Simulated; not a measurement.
# Charge state +1 of Cu_i (void) in GaN (P6_3mc), part 2 of 2

How does the lattice of GaN (P6_3mc) respond to Cu_i (void) at charge +1, and which states lie at the filling edge? The model is a cell of 72 host atoms with 1 Cu put in.

Plane-wave PAW DFT, r2SCAN; relaxation and single points of a defect supercell at fixed charge in a uniform background.

So far: Set-up; Geometry, r2SCAN.

## (2) Geometry, r2SCAN (continued)

Level of this step: plane-wave PAW DFT, r2SCAN; relaxation of all atoms of a defect supercell at fixed charge in a uniform background; PAW set soft_1.

Relaxation path:

```
step  energy less that of the first step (eV)  largest force component (eV/Å)
   1                                   0.0000                          4.8895
   2                                  -2.7745                          1.7021
   3                                  -3.6067                          0.4547
   4                                  -3.6414                          0.1516
   5                                  -3.6431                          0.1037
   6                                  -3.6451                          0.0441
   7                                  -3.6462                          0.0183
```

The atoms that moved most (Å, from the sites as typed, ahead of the random displacement, the mean shift of all atoms taken out):

```
atom      dx      dy      dz  length
Cu73  -0.001   0.002   0.366   0.366
Ga33   0.001  -0.115   0.080   0.140
Ga65   0.099   0.056   0.080   0.139
Ga41  -0.096   0.055   0.081   0.136
Ga70   0.000   0.075  -0.091   0.118
Ga38  -0.064  -0.036  -0.091   0.117
Ga62   0.062  -0.035  -0.092   0.116
 N36  -0.044  -0.031   0.006   0.054
```

The largest force component ends at 0.0183 eV/Å, within the tolerance of 0.02 eV/Å. The energy fell by 3.65 eV, counted from the randomly displaced start.

Neighbours of Cu73 at the end:

```
atom  distance (Å)
 N68         1.987
 N36         1.989
 N60         1.989
Ga41         2.357
Ga65         2.361
Ga33         2.364
Ga70         2.389
Ga62         2.389
Ga38         2.389
```

## (3) Levels and charges at this geometry

Defect states can disperse in a cell of this size, so the energy is taken again at a 2×2×2 shifted mesh, on the relaxed structure. This run also reports how far each state near the gap is spread.

The sampling is now a 2×2×2 shifted mesh.

Input file qp1.point/input.yaml:

```yaml
crystal:
  checkpoint: "../qp1.relax.run"
  host: checkpoint
total_charge: 1
basis:
  ecutwfc: 500
  xc_grid: 2
hamiltonian:
  xc: r2scan
  pseudopotentials: { kind: paw, paw: { folder: soft_1 } }
kpoints:
  mp_grid: { grid: [2, 2, 2], shift: [0.5, 0.5, 0.5] }
scf:
  occupations: { method: fermi_dirac, width: 0.01 }
  max_iter: 60
output:
  forces: true
  eigenvalues: true
  charged_corrections:
    epsilon: [5.83, 5.83, 6.02]
    static_epsilon: [10.1, 10.1, 11.19]
    defect_position: [0.666667, 0.666667, 0.09375]
  eigenstates: { localisation: true }
  populations: true
  band_densities: [{ bands: [v1, v1] }, { bands: [c1, c1] }]
  write_density: true
  write_potential: true
  volumetric_format: npy
  elf: true
checkpoint:
  read: "../qp1.relax.run"
  write: "../qp1.point.run"
  compress: false
  write_wavefunctions: false
  write_every: 100000
```

The run is started by

```sh
> dft run input.yaml --threads 4 --pin off --max-ram 15073MiB --backend cpu --events-out ev --progress --plain --runs-dir out
```

Numbers of over 12 decimals in the logs are rounded to 6 here.

The log of the run:

```text
[...]
crystal.checkpoint: the structure is that of <dir>, a `relax` run, at its step 7: its result, under r2scan at a charge of 1 e; 73 atoms read, 0 with a starting moment; crystal.structure_sha256 for this input is
[...]
Crystal: 73 atoms, lattice volume = 818.845 Å³
Basis set: ecut = 500 eV, 20899 PW (Γ), exchange–correlation on 144×144×160 points (8 copies of the dense FFT grid, shifted against one another)
Bands: 406, of which v1, the nominal top of the filled ones, is band 333 counted from 1 (332 counted from 0)
Symmetry: 1 space group operations
[...]
k-points: 4 of 8 (time reversal used)
[...]
Stability of the state it starts from, as read at its close in the unpolarized treatment: not read negative (Ritz values of 1 − χ₀K, real part plus size of imaginary part, from 0.99 to 1.2, by its mixing steps under no symmetry)
[...]
SCF iter   8: F=-156988.275343 eV  HF=-156988.275343 eV  |F-HF|=3.69e-8  |Δ(HF+E_count)|=   9.34e-8  Δρ=2.52e-6  dr2=4.88e-8  dr2_τ=5.65e-9  ethr=1.50e-11  ⟨swp⟩=7.0  Hψ=8741  notcnv=0
SCF 1 converged in 8 iterations: F = -156988.275343 eV  dr2 = 4.88e-8
[...]
SCF converged after 8 iterations
Free energy (F): -156988.275343 eV
[...]
Internal energy: -156988.275343 eV  (E = F + TS)
E sigma→0 (E₀):  -156988.275343 eV
Fermi energy:    11.426856 eV
[...]
--- Forces (eV/Å), atoms counted from 1 ---
  atom   1  Ga    -0.00421115     0.00335391     0.00208831
  atom   2  Ga     0.00641327    -0.00614497     0.00521220
  [... 33 atoms left out ...]
  atom  36  N     -0.00208367     0.03763865     0.01300403
  [... 1 atom left out ...]
  atom  38  Ga     0.00017557    -0.00541020    -0.00761353
  atom  39  N      0.01057817     0.00287110    -0.01422558
  [... 7 atoms left out ...]
  atom  47  N      0.00990737    -0.00723119     0.00745294
  [... 12 atoms left out ...]
  atom  60  N      0.00790725     0.00593917    -0.00513081
  [... 1 atom left out ...]
  atom  62  Ga    -0.00489938    -0.00360411     0.00598538
  [... 5 atoms left out ...]
  atom  68  N     -0.02173110    -0.01284957     0.01768794
  [... 1 atom left out ...]
  atom  70  Ga    -0.00083869    -0.00162684    -0.00708692
  atom  71  N      0.00495592    -0.00993212    -0.01697451
  [... 1 atom left out ...]
  atom  73  Cu     0.00007357    -0.00693967    -0.00249340
  max |Σ_I F_I| component: 1.21e-3 eV/Å
[...]
F Makov-Payne    = n/a  (the rows are of the electrons' constant alone; dft place-levels tells what screens the charge)
[...]
--- Band table (eV) ---
[...]
[... further k-points left out ...]
--- Löwdin populations: 73 sites ---
  site symbol       q [e]
     0     Ga     12.1351
     1     Ga     12.1388
  [... 33 atoms left out ...]
    35      N      5.8407
  [... 1 atom left out ...]
    37     Ga     12.2220
    38      N      5.8090
  [... 7 atoms left out ...]
    46      N      5.8089
  [... 12 atoms left out ...]
    59      N      5.8408
  [... 1 atom left out ...]
    61     Ga     12.2223
  [... 5 atoms left out ...]
    67      N      5.8407
  [... 1 atom left out ...]
    69     Ga     12.2219
    70      N      5.8090
  [... 1 atom left out ...]
    72     Cu     18.0619
  spilling = 0.001781 (of n_electrons = 666.000000)
--- Band densities, each state counted as filled ---
  window                                       electrons  max residual (eV)  cut levels
  bands: [v1, v1]                               2.000000            8.7e-10           0
  bands: [c1, c1]                               2.000000             1.3e-4           0
```

It took 3.3 min on 4 threads of Arm Neoverse V2, shared host; peak memory 7.3 GiB.

In the SCF lines HF is the Harris–Foulkes energy and dr2 the Hartree energy of the density residual, in eV; the loop may stop once dr2 is under the threshold and the program's other checks hold. Hψ counts applications of the Hamiltonian.

Under r2SCAN at a 2×2×2 shifted mesh the largest force component on this structure is 0.04 eV/Å.

From eigenstates.tsv, first k-point; energies on the run's zero. The participation number counts the atoms that a state is spread over, of 73; bands count from 0.

```
spin  band  energy (eV)  occupation  participation  largest share on  share
both   327        9.236        2.00           19.8              Cu73   0.18
both   328        9.288        2.00           14.2              Cu73   0.23
both   329        9.405        2.00           34.6              Cu73   0.09
both   330        9.426        2.00           30.5              Cu73   0.12
both   331        9.681        2.00            4.9              Cu73   0.43
both   332        9.852        2.00            5.3              Cu73   0.40
both   333       13.474        0.00           59.0              Cu73   0.05
both   334       14.127        0.00           39.5              Cu73   0.10
both   335       14.390        0.00           61.6               N44   0.03
both   336       14.470        0.00           49.5              Cu73   0.06
both   337       14.574        0.00           62.3              Ga65   0.03
```

Under r2SCAN at the first k-point of a 2×2×2 shifted mesh, the highest filled state is spread over 5 of 73 atoms, and the lowest empty one, 3.62 eV above it, is spread over 59 of 73 atoms.

Valence electrons by atom (Löwdin), nearest atoms first, with the excess over far atoms of the same element, which can also hold differences between inequivalent host sites (the log counts sites from 0):

```
atom  distance from the centre (Å)  electrons  excess
Cu73                          0.36     18.062       -
 N60                          2.12      5.841   0.027
 N36                          2.13      5.841   0.027
 N68                          2.13      5.841   0.027
Ga62                          2.19     12.222   0.086
Ga38                          2.19     12.222   0.086
Ga70                          2.20     12.222   0.086
 N39                          2.47      5.809  -0.004
```

Smooth density of the highest filled band in the ac plane at fractional y = 0.667, through the centre, with atoms of Cu within 0.45 Å of it.

Ten steps, logarithmic in the rise over the least value, from '_' (0.0 Å⁻³) to '@' (2.1 Å⁻³), each cell a mean:
```
____________________________________________..________
______________________________________________________
______________________________________________________
______________________________________________________
______________________________________________________
______________________________________________________
______________________________________________________
______________________________________________________
______________________________________________________
______________________________________________________
______________________________________________________
______________________________________________________
______________________________________________________
__________________________..__________________________
______________________________________________________
______________________________________________________
______________________________________________________
______________________..........__________..........__
____________________............__________..........__
__________..________............::====--............__
______________________........::++%%@@##--..........__
__________________________....::==**##++--....________
______________________________......__......__________
______________________________________________________
```
Columns run along a (9.5 Å), rows up along c (10.4 Å). Atoms in or near the plane, at fractional coordinates: Cu at (0.67, 0.13).

Smooth density of the lowest empty band in the ac plane at fractional y = 0.667, through the centre, with atoms of Cu within 0.45 Å of it.

Ten even steps from '0' (0.03 × 1e-2 Å⁻³) to '9' (7.23 × 1e-2 Å⁻³), each cell a mean:
```
000000000000000000000000000
000000000000000000000000000
000000000000000000000000000
000000000000000000000000000
000000000000000000000000000
000000000000000000000000000
000000000000000000000000000
000000000000000000000000000
000000000000000000000000000
000000000000000000000000000
000000000000000000000000000
000000000000000000000000000
000000000000000000000000000
000000000000000000000000000
000000000000000000000000000
000000000000000000000000000
000000000000000000000000000
000000000000000000000000000
000000000000000000000000000
000000000000000000100000000
000000000000000004920000000
000000000000000113611100000
000000000000000111111100000
000000000000000011111000000
```
Columns run along a (9.5 Å), rows up along c (10.4 Å). Atoms in or near the plane, at fractional coordinates: Cu at (0.67, 0.13).

Electrostatic potential energy in the ac plane at fractional y = 0.667, through the centre, with atoms of Cu within 0.45 Å of it. With pseudopotentials it is smooth inside the atoms' cores, unlike the true potential.

Ten even steps from '_' (1 eV) to '@' (14 eV), each cell a mean:
```
@@%%##--__..++%%@@@@%%**--..::**%%@@@@%%##==....++##%%
@@@@%%##++**##@@@@@@@@%%**++**##@@@@@@@@%%##++++##%%@@
@@@@@@%%%%%%@@@@@@@@@@@@%%%%%%@@@@@@@@@@@@%%%%%%%%@@@@
@@@@@@%%##%%%%@@@@@@@@@@%%%%%%%%@@@@@@@@@@%%%%%%%%@@@@
@@%%##++====**%%%%@@%%##**==++**%%@@@@%%##**==++**%%%%
%%%%**--__..==##%%%%%%**--__..++##%%%%%%**--__..==##%%
@@%%##==..::++%%@@@@%%##--..::++%%@@@@%%##==..::++%%@@
@@@@%%##++**##@@@@@@@@%%##++**##@@@@@@@@%%##++**##@@@@
@@@@@@%%%%%%@@@@@@@@@@@@%%%%%%@@@@@@@@@@@@%%%%%%@@@@@@
@@@@@@%%%%%%%%@@@@@@@@@@%%##%%%%@@@@@@@@@@%%##%%%%@@@@
@@%%##++--==**%%%%@@%%##++--==**%%%%@@%%##++====**%%%%
%%%%**::__..==##%%%%%%**::__..==##%%%%%%**--__..==##%%
@@%%##--....++%%@@@@%%##--..::++%%@@@@%%##==..::++%%@@
@@@@%%##++**##@@@@@@@@%%##++**##@@@@@@@@%%##++**##@@@@
@@@@@@%%%%%%@@@@@@@@@@@@%%%%%%@@@@@@@@@@@@%%%%%%@@@@@@
@@@@@@%%##%%%%@@@@@@@@%%%%##%%%%@@@@@@@@@@%%####%%%%@@
%%%%##++====**%%%%%%%%##++==++##%%%%@@%%%%**====**##%%
%%%%**--__..==##%%%%%%**--..--**##########==....==##%%
@@%%##--..::++%%@@@@%%##==--==++++::::--++++----**%%@@
@@@@%%##++**##@@@@@@@@%%##****==________..++****%%@@@@
@@@@@@%%%%%%@@@@@@@@@@@@@@%%##--__________++##%%@@@@@@
@@@@@@%%##%%%%@@@@@@@@@@%%%%##==________..**##%%%%@@@@
@@%%##++--==**%%%%@@%%##**++++++--..__..==++++++##%%%%
%%%%**::__..==##%%%%%%**--..::++**********==....==##%%
```
Columns run along a (9.5 Å; values clipped at the 3rd and 97th percentile), rows up along c (10.4 Å). Atoms in or near the plane, at fractional coordinates: Cu at (0.67, 0.13).

From the caveats of place-levels on the r2SCAN run of this state at a 2×2×2 shifted mesh, each cut to its opening words:

- charge +1: how wide its charge is, is not read beside other atoms or cores, and a band state would take no correction
- charge +1: its displacements don't fall off away from the defect: farther atoms stand 0.014 Å off the host's places

## (4) Outcome

```json
{
  "charge": "+1",
  "total moment": "none, the run has no spin polarisation",
  "energy gained in the first finished relaxation of this state as set up": "3.65 eV, from the start as set up",
  "largest displacement from the places given at the start": "0.37 Å",
  "neighbours of Cu73": "N 1.99, N 1.99, N 1.99, Ga 2.36, Ga 2.36, Ga 2.36, Ga 2.39, Ga 2.39, Ga 2.39 Å",
  "highest filled state at the first k-point": "spread over 5 of 73 atoms",
  "lowest empty state at the first k-point": "3.62 eV above it, spread over 59 of 73 atoms"
}
```

At charge +1 the cell relaxes by 3.65 eV from its start (a figure that depends in part on that start) in its first finished relaxation; after the last one (r2SCAN) atoms stand up to 0.37 Å from the places given at the start; at the first k-point the highest filled state is spread over 5 of 73 atoms and the lowest empty one lies 3.62 eV above it. place-levels (r2SCAN) holds charge +1 at 0 μB, and puts (+2/+1) at 0.00 eV (with band filling) and (+1/0) at 2.54 eV (with band filling) above the valence top, with a gap of 2.35 eV. The energy fell by 3.646 eV from the randomly displaced start; against the sites as typed, Cu73 ends farthest off, by 0.37 Å, once the mean shift is taken out. Against a neutral run at the same places, place-levels reads the difference in charge as wide (2.70 Å where it is widest against the cell, wide from 1.43 Å); the carrier so read can be that of either run. What this leaves open: r2SCAN makes the gap too small and tends to spread out bound carriers.

[Logs are printed without paths, hosts, clocks, repeated set-up lines and the standing remarks that a program may print on its own settings, such as how far it seeks lower states.]

[Hosts, paths, dates, database ids (printed as entryN), source tags and the programs' standing remarks are cut or masked in the printed files.]

[A defect's name tells the site on which it was built; relaxed atoms can leave that site.]

[For some hosts the program warned that the k-mesh of the response run may be too coarse for force constants and the static dielectric constant; such warnings are not shown here.]
